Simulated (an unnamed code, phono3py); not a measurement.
# CdF2 (Fm-3m): solver, mesh and scattering choices in phono3py, part 2 of 5

Aim: with force constants in hand, see how mesh, solver, isotopes and boundaries change the conductivity of CdF2.

Measurements to reproduce:
- thermal conductivity 4.3 W/m/K near room temperature (given in “Predicting the lattice thermal conductivity of solids by solving the Boltzmann transport equation: AFLOW - AAPL an automated, accurate and efficient framework”, 2017, arXiv:1611.05481)

phono3py 4.10.0; DFT LDA, scalar-relativistic, plane waves, PAW; phono3py on the unnamed code's force constants.

So far, κ at 300 K (W/m/K): step 2 (relaxation-time solution) 4.95; step 4 (isotopes none) 4.98; step 5 (q-mesh of the transport sums 5×5×5) 3.66.

## 6. Another q-mesh, third order supercell 3×3×3, supercell 6×6×6 (run 2)

Only the q-mesh of the transport sums changes.

Input file phono3py.yaml:

```yaml
phono3py:
  version: "4.10.0"
  frequency_unit_conversion_factor: 15.633302
  symmetry_tolerance: 1.00000e-05

physical_unit:
  atomic_mass: "AMU"
  length: "angstrom"

space_group:
  type: "Fm-3m"
  number: 225
  Hall_symbol: "-F 4 2 3"

primitive_matrix:
- [  1.000000000000000,  0.000000000000000,  0.000000000000000 ]
- [  0.000000000000000,  1.000000000000000,  0.000000000000000 ]
- [  0.000000000000000,  0.000000000000000,  1.000000000000000 ]

supercell_matrix:
- [   3,   0,   0 ]
- [   0,   3,   0 ]
- [   0,   0,   3 ]

# [primitive_cell block left out]
unit_cell:
  lattice:
  - [     0.000000000000000,     2.648717937700000,     2.648717937700000 ] # a
  - [     2.648717937700000,     0.000000000000000,     2.648717937700000 ] # b
  - [     2.648717937700000,     2.648717937700000,     0.000000000000000 ] # c
  points:
  - symbol: Cd # 1
    coordinates: [  0.000000000000000,  0.000000000000000,  0.000000000000000 ]
    mass: 112.414000
    reduced_to: 1
  - symbol: F # 2
    coordinates: [  0.250000000000000,  0.250000000000000,  0.250000000000000 ]
    mass: 18.998403
    reduced_to: 2
  - symbol: F # 3
    coordinates: [  0.750000000000000,  0.750000000000000,  0.750000000000000 ]
    mass: 18.998403
    reduced_to: 3

# [supercell block left out]
phonon_supercell_matrix:
- [   6,   0,   0 ]
- [   0,   6,   0 ]
- [   0,   0,   6 ]

# [phonon_primitive_cell block left out]
# [phonon_supercell block left out]
nac:
  born_effective_charge:
  - # 1 (Cd)
    - [  2.458694307874369,  0.000000000000000,  0.000000000000000 ]
    - [  0.000000000000000,  2.458694307874369,  0.000000000000000 ]
    - [  0.000000000000000,  0.000000000000000,  2.458694307874369 ]
  - # 2 (F)
    - [ -1.229347153937185,  0.000000000000000,  0.000000000000000 ]
    - [  0.000000000000000, -1.229347153937185,  0.000000000000000 ]
    - [  0.000000000000000,  0.000000000000000, -1.229347153937185 ]
  - # 3 (F)
    - [ -1.229347153937185,  0.000000000000000,  0.000000000000000 ]
    - [  0.000000000000000, -1.229347153937185,  0.000000000000000 ]
    - [  0.000000000000000,  0.000000000000000, -1.229347153937185 ]
  dielectric_constant:
    - [  2.931820119307208,  0.000000000000000,  0.000000000000000 ]
    - [  0.000000000000000,  2.931820119307208,  0.000000000000000 ]
    - [  0.000000000000000,  0.000000000000000,  2.931820119307208 ]
  unit_conversion_factor: 14.399645
```

On the command line:

```console
$ phono3py phono3py.yaml --mesh 7 7 7 --br --isotope --ts 100 300 600
```

Log:

```text
[banner, memory and clock lines left out]
Rust backend (phonors) using rayon (16 threads).
Running in phono3py.load mode.
Spglib version 2.8.0
----------------------------- General settings -----------------------------
Run mode: conductivity-RTA
HDF5 data compression filter: gzip
Crystal structure was read from "phono3py.yaml".
Supercell (dim): [3 3 3]
Phonon supercell (dim-fc2): [6 6 6]
Primitive matrix:
  [1. 0. 0.]
  [0. 1. 0.]
  [0. 0. 1.]
Spacegroup: Fm-3m (225)
Use -v option to watch primitive cell, unit cell, and supercell structures.
[...]
11.137   (  10.175    4.429   -0.000)   11.097
  12.082   (   3.852   -3.146   -0.000)    4.974
=================== End of collection of collisions ===================
----------- Thermal conductivity (W/m-k) with tetrahedron method -----------
#  T(K)        xx         yy         zz         yz         xz         xy
  100.0      14.470     14.470     14.470     -0.000      0.000      0.000
  300.0       4.191      4.191      4.191     -0.000      0.000      0.000
  600.0       2.083      2.083      2.083     -0.000      0.000      0.000

Thermal conductivity related properties were written into
"kappa-m777.hdf5".
Summary of calculation was written in "phono3py.yaml".
```

The job ended after 7.6 s (16 threads of Arm Neoverse N1, shared host; peak memory 0.43 GiB; 12 s of CPU time).

W/m/K. Kappa, by row:

```
T (K)     xx     yy     zz  yz  xz  xy
  100  14.47  14.47  14.47   0   0   0
  300  4.191  4.191  4.191   0   0   0
  600  2.083  2.083  2.083   0   0   0
```

This mesh is far too coarse for the transport sums: κ at 300 K comes out at 4.19 against 4.95 W/(m K) in the base run.

## 7. Another q-mesh, third order supercell 3×3×3, supercell 6×6×6 (run 3)

Only the q-mesh of the transport sums changes.

phono3py.yaml is that of step 6.

On the command line:

```console
$ phono3py phono3py.yaml --mesh 11 11 11 --br --isotope --ts 100 300 600
```

Log:

```text
[banner, memory and clock lines left out]
Rust backend (phonors) using rayon (16 threads).
Running in phono3py.load mode.
Spglib version 2.8.0
----------------------------- General settings -----------------------------
Run mode: conductivity-RTA
HDF5 data compression filter: gzip
Crystal structure was read from "phono3py.yaml".
Supercell (dim): [3 3 3]
Phonon supercell (dim-fc2): [6 6 6]
Primitive matrix:
  [1. 0. 0.]
  [0. 1. 0.]
  [0. 0. 1.]
Spacegroup: Fm-3m (225)
Use -v option to watch primitive cell, unit cell, and supercell structures.
[...]
11.234   (   6.139    2.688   -0.000)    6.702
  12.102   (   2.729   -2.003   -0.000)    3.385
=================== End of collection of collisions ===================
----------- Thermal conductivity (W/m-k) with tetrahedron method -----------
#  T(K)        xx         yy         zz         yz         xz         xy
  100.0      16.373     16.373     16.373     -0.000      0.000      0.000
  300.0       4.667      4.667      4.667     -0.000      0.000      0.000
  600.0       2.318      2.318      2.318     -0.000      0.000      0.000

Thermal conductivity related properties were written into
"kappa-m111111.hdf5".
Summary of calculation was written in "phono3py.yaml".
```

Wall time 11 s (16 threads); peak memory 0.43 GiB.

κ at 300 K goes from 4.95 in the base run to 4.67 W/(m K).

## 8. Another q-mesh, third order supercell 3×3×3, supercell 6×6×6 (run 4)

Only the q-mesh of the transport sums changes.

phono3py.yaml is that of step 7.

On the command line:

```console
$ phono3py phono3py.yaml --mesh 15 15 15 --br --isotope --ts 100 300 600
```

Log:

```text
[banner, memory and clock lines left out]
Rust backend (phonors) using rayon (16 threads).
Running in phono3py.load mode.
Spglib version 2.8.0
----------------------------- General settings -----------------------------
Run mode: conductivity-RTA
HDF5 data compression filter: gzip
Crystal structure was read from "phono3py.yaml".
Supercell (dim): [3 3 3]
Phonon supercell (dim-fc2): [6 6 6]
Primitive matrix:
  [1. 0. 0.]
  [0. 1. 0.]
  [0. 0. 1.]
Spacegroup: Fm-3m (225)
Use -v option to watch primitive cell, unit cell, and supercell structures.
[...]
11.263   (   4.374    1.894   -0.000)    4.767
  12.109   (   2.091   -1.446   -0.000)    2.542
=================== End of collection of collisions ===================
----------- Thermal conductivity (W/m-k) with tetrahedron method -----------
#  T(K)        xx         yy         zz         yz         xz         xy
  100.0      17.125     17.125     17.125     -0.000     -0.000      0.000
  300.0       4.842      4.842      4.842     -0.000     -0.000      0.000
  600.0       2.403      2.403      2.403     -0.000     -0.000      0.000

Thermal conductivity related properties were written into
"kappa-m151515.hdf5".
Summary of calculation was written in "phono3py.yaml".
```

The job ended after 28 s (16 threads; peak memory 0.43 GiB).

κ at 300 K goes from 4.95 in the base run to 4.84 W/(m K).

## 9. Another q-mesh, third order supercell 3×3×3, supercell 6×6×6 (run 5)

Only the q-mesh of the transport sums changes.

phono3py.yaml is that of step 8.

On the command line:

```console
$ phono3py phono3py.yaml --mesh 19 19 19 --br --isotope --ts 100 300 600
```

Log:

```text
[banner, memory and clock lines left out]
Rust backend (phonors) using rayon (16 threads).
Running in phono3py.load mode.
Spglib version 2.8.0
----------------------------- General settings -----------------------------
Run mode: conductivity-RTA
HDF5 data compression filter: gzip
Crystal structure was read from "phono3py.yaml".
Supercell (dim): [3 3 3]
Phonon supercell (dim-fc2): [6 6 6]
Primitive matrix:
  [1. 0. 0.]
  [0. 1. 0.]
  [0. 0. 1.]
Spacegroup: Fm-3m (225)
Use -v option to watch primitive cell, unit cell, and supercell structures.
[...]
11.276   (   3.394    1.454   -0.000)    3.692
  12.112   (   1.689   -1.126   -0.000)    2.030
=================== End of collection of collisions ===================
----------- Thermal conductivity (W/m-k) with tetrahedron method -----------
#  T(K)        xx         yy         zz         yz         xz         xy
  100.0      17.442     17.442     17.442     -0.000     -0.000      0.000
  300.0       4.927      4.927      4.927     -0.000     -0.000      0.000
  600.0       2.445      2.445      2.445     -0.000     -0.000      0.000

Thermal conductivity related properties were written into
"kappa-m191919.hdf5".
Summary of calculation was written in "phono3py.yaml".
```

Run time: 91 s. Hardware: 16 threads; peak memory 0.43 GiB.

W/m/K. Kappa, by row:

| T (K) | xx | yy | zz | yz | xz | xy |
| --- | --- | --- | --- | --- | --- | --- |
| 100 | 17.44 | 17.44 | 17.44 | 0 | 0 | 0 |
| 300 | 4.927 | 4.927 | 4.927 | 0 | 0 | 0 |
| 600 | 2.445 | 2.445 | 2.445 | 0 | 0 | 0 |

κ at 300 K goes from 4.95 in the base run to 4.93 W/(m K).

## 10. Another q-mesh, third order supercell 3×3×3, supercell 6×6×6 (run 6)

Only the q-mesh of the transport sums changes.

phono3py.yaml is that of step 9.

On the command line:

```console
$ phono3py phono3py.yaml --mesh 23 23 23 --br --isotope --ts 100 300 600
```

Log:

```text
[banner, memory and clock lines left out]
Rust backend (phonors) using rayon (16 threads).
Running in phono3py.load mode.
Spglib version 2.8.0
----------------------------- General settings -----------------------------
Run mode: conductivity-RTA
HDF5 data compression filter: gzip
Crystal structure was read from "phono3py.yaml".
Supercell (dim): [3 3 3]
Phonon supercell (dim-fc2): [6 6 6]
Primitive matrix:
  [1. 0. 0.]
  [0. 1. 0.]
  [0. 0. 1.]
Spacegroup: Fm-3m (225)
Use -v option to watch primitive cell, unit cell, and supercell structures.
[...]
11.282   (   2.771    1.177   -0.000)    3.011
  12.114   (   1.415   -0.921   -0.000)    1.688
=================== End of collection of collisions ===================
----------- Thermal conductivity (W/m-k) with tetrahedron method -----------
#  T(K)        xx         yy         zz         yz         xz         xy
  100.0      17.744     17.744     17.744     -0.000     -0.000      0.000
  300.0       4.991      4.991      4.991     -0.000     -0.000      0.000
  600.0       2.476      2.476      2.476     -0.000     -0.000      0.000

Thermal conductivity related properties were written into
"kappa-m232323.hdf5".
Summary of calculation was written in "phono3py.yaml".
```

The job ended after 4.4 min (16 threads; peak memory 0.43 GiB).

W/m/K. Kappa, by row:

| T (K) | xx | yy | zz | yz | xz | xy |
| --- | --- | --- | --- | --- | --- | --- |
| 100 | 17.74 | 17.74 | 17.74 | 0 | 0 | 0 |
| 300 | 4.991 | 4.991 | 4.991 | 0 | 0 | 0 |
| 600 | 2.476 | 2.476 | 2.476 | 0 | 0 | 0 |

κ at 300 K goes from 4.95 in the base run to 4.99 W/(m K).

## 11. Another q-mesh, third order supercell 3×3×3, supercell 6×6×6 (run 7)

Only the q-mesh of the transport sums changes.

phono3py.yaml is that of step 10.

On the command line:

```console
$ phono3py phono3py.yaml --mesh 29 29 29 --br --isotope --ts 100 300 600
```

Log:

```text
[banner, memory and clock lines left out]
Rust backend (phonors) using rayon (16 threads).
Running in phono3py.load mode.
Spglib version 2.8.0
----------------------------- General settings -----------------------------
Run mode: conductivity-RTA
HDF5 data compression filter: gzip
Crystal structure was read from "phono3py.yaml".
Supercell (dim): [3 3 3]
Phonon supercell (dim-fc2): [6 6 6]
Primitive matrix:
  [1. 0. 0.]
  [0. 1. 0.]
  [0. 0. 1.]
Spacegroup: Fm-3m (225)
Use -v option to watch primitive cell, unit cell, and supercell structures.
[...]
11.288   (  -0.000    0.733    1.992)    2.122
  12.116   (   0.000   -0.650    1.210)    1.373
=================== End of collection of collisions ===================
----------- Thermal conductivity (W/m-k) with tetrahedron method -----------
#  T(K)        xx         yy         zz         yz         xz         xy
  100.0      18.029     18.029     18.029     -0.000     -0.000      0.000
  300.0       5.054      5.054      5.054     -0.000     -0.000      0.000
  600.0       2.506      2.506      2.506     -0.000     -0.000      0.000

Thermal conductivity related properties were written into
"kappa-m292929.hdf5".
Summary of calculation was written in "phono3py.yaml".
```

It took 17 min on 16 threads; peak memory 0.43 GiB; 4.2 h of CPU time.

κ at 300 K goes from 4.95 in the base run to 5.05 W/(m K).

## 12. Mesh convergence

This step: DFT LDA, scalar-relativistic, plane waves, PAW (phono3py 4.10.0).

Series, by row:

| mesh points along each axis | kappa at 100 K (W/m/K) | kappa at 300 K (W/m/K) | kappa at 600 K (W/m/K) | seconds |
| --- | --- | --- | --- | --- |
| 5 | 12.17 | 3.659 | 1.822 | 7.29 |
| 7 | 14.47 | 4.191 | 2.083 | 7.59 |
| 11 | 16.37 | 4.667 | 2.318 | 10.95 |
| 15 | 17.13 | 4.842 | 2.403 | 28.25 |
| 19 | 17.44 | 4.927 | 2.445 | 91.38 |
| 23 | 17.74 | 4.991 | 2.476 | 262 |
| 29 | 18.03 | 5.054 | 2.506 | 990 |

## 13. Boundary scattering, third order supercell 3×3×3, supercell 6×6×6

A boundary term v/L is added to each rate, a simple model of grains or a thin sample.

This step: DFT LDA, scalar-relativistic, plane waves, PAW; phono3py on the unnamed code's force constants (phono3py 4.10.0).

phono3py.yaml is that of step 11.

On the command line:

```console
$ phono3py phono3py.yaml --mesh 21 21 21 --br --isotope --boundary-mfp 0.01 --ts 100 150 200 300 400 500 600 800
```

Log:

```text
[banner, memory and clock lines left out]
Rust backend (phonors) using rayon (16 threads).
Running in phono3py.load mode.
Spglib version 2.8.0
----------------------------- General settings -----------------------------
Run mode: conductivity-RTA
HDF5 data compression filter: gzip
Crystal structure was read from "phono3py.yaml".
Supercell (dim): [3 3 3]
Phonon supercell (dim-fc2): [6 6 6]
Primitive matrix:
  [1. 0. 0.]
  [0. 1. 0.]
  [0. 0. 1.]
Spacegroup: Fm-3m (225)
Use -v option to watch primitive cell, unit cell, and supercell structures.
NAC parameters were read from "phono3py.yaml".
fc3 was read from "fc3.hdf5".
fc2 was read from "fc2.hdf5".
----------------------------- Force constants ------------------------------
Max drift of fc3: -0.00000000 (xxx) -0.00000000 (xxx) -0.00000000 (xxx)
Max drift of fc2: -0.00000000 (zz) -0.00000000 (zz)
--------------------------- Calculation settings ---------------------------
Non-analytical term correction (NAC): True
NAC unit conversion factor:  14.39964
BZ integration: Tetrahedron-method
Temperature:  100.0  150.0  200.0  300.0  400.0 ... 800.0
Cutoff frequency: 0.01
Mesh sampling: [ 21 21 21 ]
Generating grid system ... [ 21 21 21 ]
fc3-r2q-transformation over three atoms: True
--------------------------- Phonon calculations ----------------------------
  PRB 50, 13035(R) (1994), PRB 55, 10355 (1997)
  G-cutoff distance: 1.24, Number of G-points: 307, Lambda: 0.22
Running harmonic phonon calculations...
-------------------- Lattice thermal conductivity (RTA) --------------------
Running heat capacity calculations...
Running velocity calculations...
Running isotope scattering calculations with tetrahedron method...
======================= Grid point 0 (1/286) =======================
q-point: ( 0.00  0.00  0.00)
Boundary mean free path (micrometer): 0.01000
Mass variance parameters: 2.72e-04 0.00e+00 0.00e+00
Number of triplets: 286
Frequency     group velocity (x, y, z)     |gv|
  -0.000   (   0.000    0.000    0.000)    0.000
  -0.000   (   0.000    0.000    0.000)    0.000
  -0.000   (   0.000    0.000    0.000)    0.000
   7.103   (   0.000    0.000    0.000)    0.000
   7.103   (   0.000    0.000    0.000)    0.000
   7.103   (   0.000    0.000    0.000)    0.000
   9.555   (   0.000    0.000    0.000)    0.000
   9.555   (   0.000    0.000    0.000)    0.000
   9.555   (   0.000    0.000    0.000)    0.000
======================= Grid point 1 (2/286) =======================
q-point: ( 0.05  0.00  0.00)
Boundary mean free path (micrometer): 0.01000
Mass variance parameters: 2.72e-04 0.00e+00 0.00e+00
Number of triplets: 891
Frequency     group velocity (x, y, z)     |gv|
   0.412   ( -15.132   15.132   15.132)   26.210
   0.412   ( -15.132   15.132   15.132)   26.210
   0.760   ( -28.072   28.072   28.072)   48.623
   7.114   (  -0.819    0.819    0.819)    1.418
   7.114   (  -0.819    0.819    0.819)    1.418
   9.548   (   0.533   -0.533   -0.533)    0.924
   9.548   (   0.533   -0.533   -0.533)    0.924
[...]
[283 grid points left out]
======================= Grid point 2458 (286/286) =======================
q-point: ( 0.71  0.48  0.24)
Boundary mean free path (micrometer): 0.01000
Mass variance parameters: 2.72e-04 0.00e+00 0.00e+00
Number of triplets: 2431
Frequency     group velocity (x, y, z)     |gv|
[...]
4.124   (  -0.000    0.637   -4.321)    4.368
   4.195   (  -0.000    2.028   -5.608)    5.964
   4.662   (  -0.000   19.170   -4.747)   19.749
   4.840   (   0.000  -20.868   -1.577)   20.927
   8.560   (   0.000   47.448   -2.109)   47.494
   8.956   (  -0.000  -43.760    1.151)   43.775
  11.281   (  -0.000    0.960    2.707)    2.872
  12.113   (   0.000   -0.878    1.678)    1.894
=================== End of collection of collisions ===================
----------- Thermal conductivity (W/m-k) with tetrahedron method -----------
#  T(K)        xx         yy         zz         yz         xz         xy
  100.0       4.697      4.697      4.697     -0.000     -0.000      0.000
  150.0       4.360      4.360      4.360     -0.000     -0.000      0.000
  200.0       3.823      3.823      3.823     -0.000     -0.000      0.000
  300.0       2.975      2.975      2.975     -0.000     -0.000      0.000
  400.0       2.419      2.419      2.419     -0.000     -0.000      0.000
  500.0       2.039      2.039      2.039     -0.000     -0.000      0.000
  600.0       1.763      1.763      1.763     -0.000     -0.000      0.000
  800.0       1.392      1.392      1.392     -0.000     -0.000      0.000

Thermal conductivity related properties were written into
"kappa-m212121.hdf5".
Summary of calculation was written in "phono3py.yaml".
```

Wall time 2.5 min (16 threads); peak memory 0.43 GiB.

Numbers from this step:

* κ at 300 K: 2.975 W/m/K
* κ xx, yy, zz at 300 K: 2.975, 2.975, 2.975 W/m/K

W/m/K. Kappa, by row:

```csv
T (K),xx,yy,zz,yz,xz,xy
100,4.697,4.697,4.697,0,0,0
150,4.36,4.36,4.36,0,0,0
200,3.823,3.823,3.823,0,0,0
300,2.975,2.975,2.975,0,0,0
400,2.419,2.419,2.419,0,0,0
500,2.039,2.039,2.039,0,0,0
600,1.763,1.763,1.763,0,0,0
800,1.392,1.392,1.392,0,0,0
```

κ at 300 K goes from 4.95 in the base run to 2.98 W/(m K).

## 14. Boundary scattering, third order supercell 3×3×3, supercell 6×6×6 (run 2)

A boundary term v/L is added to each rate, a simple model of grains or a thin sample.

phono3py.yaml is that of step 13.

On the command line:

```console
$ phono3py phono3py.yaml --mesh 21 21 21 --br --isotope --boundary-mfp 0.3 --ts 100 150 200 300 400 500 600 800
```

Log:

```text
[banner, memory and clock lines left out]
Rust backend (phonors) using rayon (16 threads).
Running in phono3py.load mode.
Spglib version 2.8.0
----------------------------- General settings -----------------------------
Run mode: conductivity-RTA
HDF5 data compression filter: gzip
Crystal structure was read from "phono3py.yaml".
Supercell (dim): [3 3 3]
Phonon supercell (dim-fc2): [6 6 6]
Primitive matrix:
  [1. 0. 0.]
  [0. 1. 0.]
  [0. 0. 1.]
Spacegroup: Fm-3m (225)
Use -v option to watch primitive cell, unit cell, and supercell structures.
[...]
----------- Thermal conductivity (W/m-k) with tetrahedron method -----------
#  T(K)        xx         yy         zz         yz         xz         xy
  100.0      13.609     13.609     13.609     -0.000     -0.000      0.000
  150.0       9.110      9.110      9.110     -0.000     -0.000      0.000
  200.0       6.893      6.893      6.893     -0.000     -0.000      0.000
[...]
600.0       2.385      2.385      2.385     -0.000     -0.000      0.000
  800.0       1.800      1.800      1.800     -0.000     -0.000      0.000

Thermal conductivity related properties were written into
"kappa-m212121.hdf5".
Summary of calculation was written in "phono3py.yaml".
```

The job ended after 2.6 min (16 threads; peak memory 0.43 GiB; 38 min of CPU time).

This step gave:

* κ at 300 K: 4.666 W/m/K
* κ xx, yy, zz at 300 K: 4.666, 4.666, 4.666 W/m/K

W/m/K. Kappa, by row:

```
T (K)     xx     yy     zz  yz  xz  xy
  100  13.61  13.61  13.61   0   0   0
  150   9.11   9.11   9.11   0   0   0
  200  6.893  6.893  6.893   0   0   0
  300  4.666  4.666  4.666   0   0   0
  400  3.535  3.535  3.535   0   0   0
  500  2.848  2.848  2.848   0   0   0
  600  2.385  2.385  2.385   0   0   0
  800    1.8    1.8    1.8   0   0   0
```

κ at 300 K goes from 4.95 in the base run to 4.67 W/(m K).

(Continued in part 3 of 5.)

[Long decimals in the printed logs are rounded to 6 places.]

[Logs are printed without paths, hosts, clocks, repeated set-up lines and the standing remarks that a program may print on its own settings, such as how far it seeks lower states.]

[Hosts, paths, dates, database ids (printed as entryN), source tags and the programs' standing remarks are cut or masked in the printed files.]

[Where the starting crystal was built by hand or by swapping elements, it need not be the compound's stable phase.]

[A step with changed settings may run another functional than the one named; its input shows which.]

[Pressures of single members of a volume series are the stress at the run's cutoff; with an incomplete basis they can lie off −dE/dV of the same runs, and they are not shown converged.]
